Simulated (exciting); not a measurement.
# Electron–core-hole interaction in the O K spectrum of SiO2 (Stishovite), part 3 of 3

How far do the exchange and direct terms reshape the O K edge of SiO2 (Stishovite)?

exciting sodium; X-ray absorption, core-level Bethe-Salpeter equation, exchange and statically screened direct term, Tamm-Dancoff, all-electron LAPW+lo PBEsol.

So far. Step 5 (Independent particles): Maxima (height): 2.4 eV (0.31) and 9.7 eV (1.02). Against the singlet run the r.m.s. difference is 101 %. Moving the earlier curve by +4.7 eV leaves 43 %. The highest maximum lies at 9.7 eV (1.02), against -0.2 eV (1.00). Step 6 (Exchange alone): Maxima (height): 2.5 eV (0.30) and 9.8 eV (1.05). Against the independent-particle run the r.m.s. difference is 5 %.

## Step 7: Broadening (continued)

The spectrum differs from the singlet run by 45 % r.m.s. The highest maximum lies at -0.3 eV (2.22), against -0.2 eV (1.00). Only the width of each line changes; the area stays. A table step wider than the lines misses their tops.

```
E (eV)  first run  this run
  -4.0       0.02      0.01
  -3.0       0.04      0.01
  -2.0       0.08      0.02
  -1.0       0.29      0.13
   0.0       0.92      1.73
   1.0       0.43      0.47
   2.0       0.43      0.31
   3.0       0.59      0.59
   4.0       0.68      0.68
   5.0       0.72      0.76
   6.0       0.55      0.68
   7.0       0.40      0.44
   8.0       0.23      0.23
   9.0       0.13      0.11
  10.0       0.07      0.03
  11.0       0.08      0.09
  12.0       0.07      0.08
  13.0       0.05      0.05
```

## Step 8: Coarser mesh

Changed against the first singlet run: k mesh from 3×3×5 to 2×2×3.

File input.xml:

```
<input>
  <title>SiO2</title>
  <structure speciespath="." autormt="false" epslat="1.0e-5">
    <crystal>
      <basevect>7.8939529390 0.0000000000 0.0000000000</basevect>
      <basevect>0.0000000000 7.8939529390 0.0000000000</basevect>
      <basevect>0.0000000000 0.0000000000 5.0364980664</basevect>
    </crystal>
    <species speciesfile="Si.xml" rmt="1.868">
      <atom coord="0.5000000000 0.5000000000 0.5000000000"/>
      <atom coord="0.0000000000 0.0000000000 0.0000000000"/>
    </species>
    <species speciesfile="O.xml" rmt="1.354">
      <atom coord="0.8059000000 0.1941000000 0.5000000000"/>
      <atom coord="0.6941000000 0.6941000000 0.0000000000"/>
      <atom coord="0.1941000000 0.8059000000 0.5000000000"/>
      <atom coord="0.3059000000 0.3059000000 0.0000000000"/>
    </species>
  </structure>
  <groundstate do="skip" xctype="GGA_PBE_SOL" ngridk="4 4 6" rgkmax="7" gmaxvr="14" nempty="8" swidth="0.001" maxscl="100" epsengy="1e-5"/>
  <xs xstype="BSE" ngridk="2 2 3" ngridq="2 2 3" vkloff="0.097 0.273 0.493" rgkmax="7" nempty="22" gqmax="3" lmaxapwwf="5" lmaxemat="2" broad="0.01654" tevout="true">
    <energywindow intv="18.257 19.874" points="439"/>
    <screening screentype="full" nempty="40"/>
    <BSE xas="true" xasspecies="2" xasatom="1" xasedge="K" bsetype="singlet" nstlxas="1 18"/>
    <qpointset>
      <qpoint>0 0 0</qpoint>
    </qpointset>
    <plan>
      <doonly task="xsgeneigvec"/>
      <doonly task="writepmatxs"/>
      <doonly task="scrgeneigvec"/>
      <doonly task="scrwritepmat"/>
      <doonly task="screen"/>
      <doonly task="scrcoulint"/>
      <doonly task="exccoulint"/>
    </plan>
  </xs>
</input>
```

File input.xml for the last start (plan only):

```
  <plan>
    <doonly task="bse"/>
  </plan>
```

On the command line:

```bash
OMP_NUM_THREADS=1 mpirun -n 4 exciting
OMP_NUM_THREADS=4 exciting
```

Numbers of over 12 decimals in the logs are rounded to 6 here.

What it wrote:

```text
| EXCITING SODIUM started for task xsgeneigvec ( 301)                          =
One-shot GS runs for BSE calculations
One-shot GS runs for k+qmt/2 grids
Info(xsgeneigvec): Generating eigenvectors for Q-point      1
Info(xsgeneigvec): Generation of eigenvectors finished
| EXCITING SODIUM started for task writepmatxs ( 320)                          =
Info(writepmatxs): Momentum matrix elements finished
| EXCITING SODIUM started for task scrgeneigvec ( 401)                         =
One-shot GS runs for BSE calculations
One-shot GS runs for k+qmt/2 grids
[...]
Info(setup_bse_block): Setting up RR part of hamiltonian
Info(setup_bse_block): Singlet spin state
Info(bse): Diagonalizing RR Hamiltonian (TDA)
Info(bse): Invoking Lapack routine ZHEEVR
       432 eigen solutions found in the interval:
         i1=       1 i2=     432
Info(bse): Writing excition energies and oscillator strengths to text file.
Info(makespectrum_dist): Making spectrum using formula for coupling with time reversed AR basis.
Info(makespectrum_dist): Using formalism for vanishing momentum transfer.
Info(writederived): Writing quantities derived from the macroscopic dielectric function.
Info(bselauncher): Spectrum finished for iqmt=  1
Info(bselauncher): All done for BSE type singlet
```

The job ended after 80 s (4 MPI ranks of Arm Neoverse V1, shared host).

These settings are cheaper. Against the singlet run the r.m.s. difference is 15 %. The highest maximum lies at -0.4 eV (0.84), against -0.2 eV (1.00). The first bright state moves from -0.33 to -0.49 eV. The lowest bare transition of this run lies at 1.32 eV, against 0.61. A coarse mesh samples few band energies, and it inflates the long-range part of the attraction.

```
E (eV)  first run  this run
  -5.0       0.02      0.02
  -4.0       0.02      0.03
  -3.0       0.04      0.04
  -2.0       0.08      0.09
  -1.0       0.29      0.37
   0.0       0.92      0.82
   1.0       0.43      0.49
   2.0       0.43      0.38
   3.0       0.59      0.59
   4.0       0.68      0.60
   5.0       0.72      0.64
   6.0       0.55      0.60
   7.0       0.40      0.44
   8.0       0.23      0.26
   9.0       0.13      0.13
  10.0       0.07      0.10
  11.0       0.08      0.08
  12.0       0.07      0.06
  13.0       0.05      0.05
```

## Step 9: The levels of theory side by side

```
  level  curve passes 0.15 (eV)  highest maximum (eV)  its height
     IP                     1.6                   9.7        1.02
    RPA                     1.6                   9.8        1.05
singlet                    -1.4                  -0.2        1.00
```

```
E (eV)    IP   RPA  singlet
  -4.0  0.01  0.01     0.02
  -3.0  0.01  0.01     0.04
  -2.0  0.01  0.01     0.08
  -1.0  0.02  0.02     0.29
   0.0  0.03  0.03     0.92
   1.0  0.07  0.07     0.43
   2.0  0.24  0.22     0.43
   3.0  0.26  0.25     0.59
   4.0  0.25  0.24     0.68
   5.0  0.28  0.27     0.72
   6.0  0.41  0.39     0.55
   7.0  0.50  0.48     0.40
   8.0  0.74  0.71     0.23
   9.0  0.90  0.89     0.13
  10.0  0.96  1.03     0.07
  11.0  0.34  0.37     0.08
  12.0  0.23  0.24     0.07
  13.0  0.19  0.20     0.05
```

## Step 10: Results

```json
{
 "absorber and edge": "O K, atom 3",
 "surroundings": "nearest neighbours 2 Si at 1.76 Å and 1 Si at 1.81 Å (site symmetry m2m)",
 "first bright state": "-0.33 eV from the Kohn–Sham onset, on this mesh",
 "highest maximum": "-0.2 eV",
 "cost of the BSE run": "5.9 min on 4 MPI ranks of Arm Neoverse V1, shared host; the last task ran on as many threads"
}
```

What this shows: Is a core exciton bound? Undecided on this mesh: the first bright state (over 5 % of the brightest) lies at -0.33 eV from the Kohn–Sham onset and at -0.94 eV from the lowest bare transition of its own mesh; weaker or dark states reach down to -0.98 eV. Changing the half width (eV) from 0.45 to 0.11 alters the spectrum by 45 % r.m.s. Exchange alone changes the independent-particle spectrum by 5 % r.m.s. With 45 k points the binding energies are rough, and fine structure above the first lines is partly noise of the mesh. The kernel cutoff is low for a compact core orbital, so the effect of exchange is a lower bound. The zero comes from the unshifted 4×4×6 ground-state mesh; it is exact only where the band minimum lies on that mesh. The Kohn–Sham onset, 509 eV, is no photon energy: the scale needs a rigid shift. Bands and screening come from semilocal DFT, whose small gap overscreens. Vibrations and energy-dependent lifetimes are left out. The structure is a published determination, not relaxed.

[Banner, clock and machine lines of the logs are left out without a mark of their own.]

[Logs are printed without paths, hosts, clocks, repeated set-up lines and the standing remarks that a program may print on its own settings, such as how far it seeks lower states.]

[Hosts, paths, dates, database ids (printed as entryN), source tags and the programs' standing remarks are cut or masked in the printed files.]
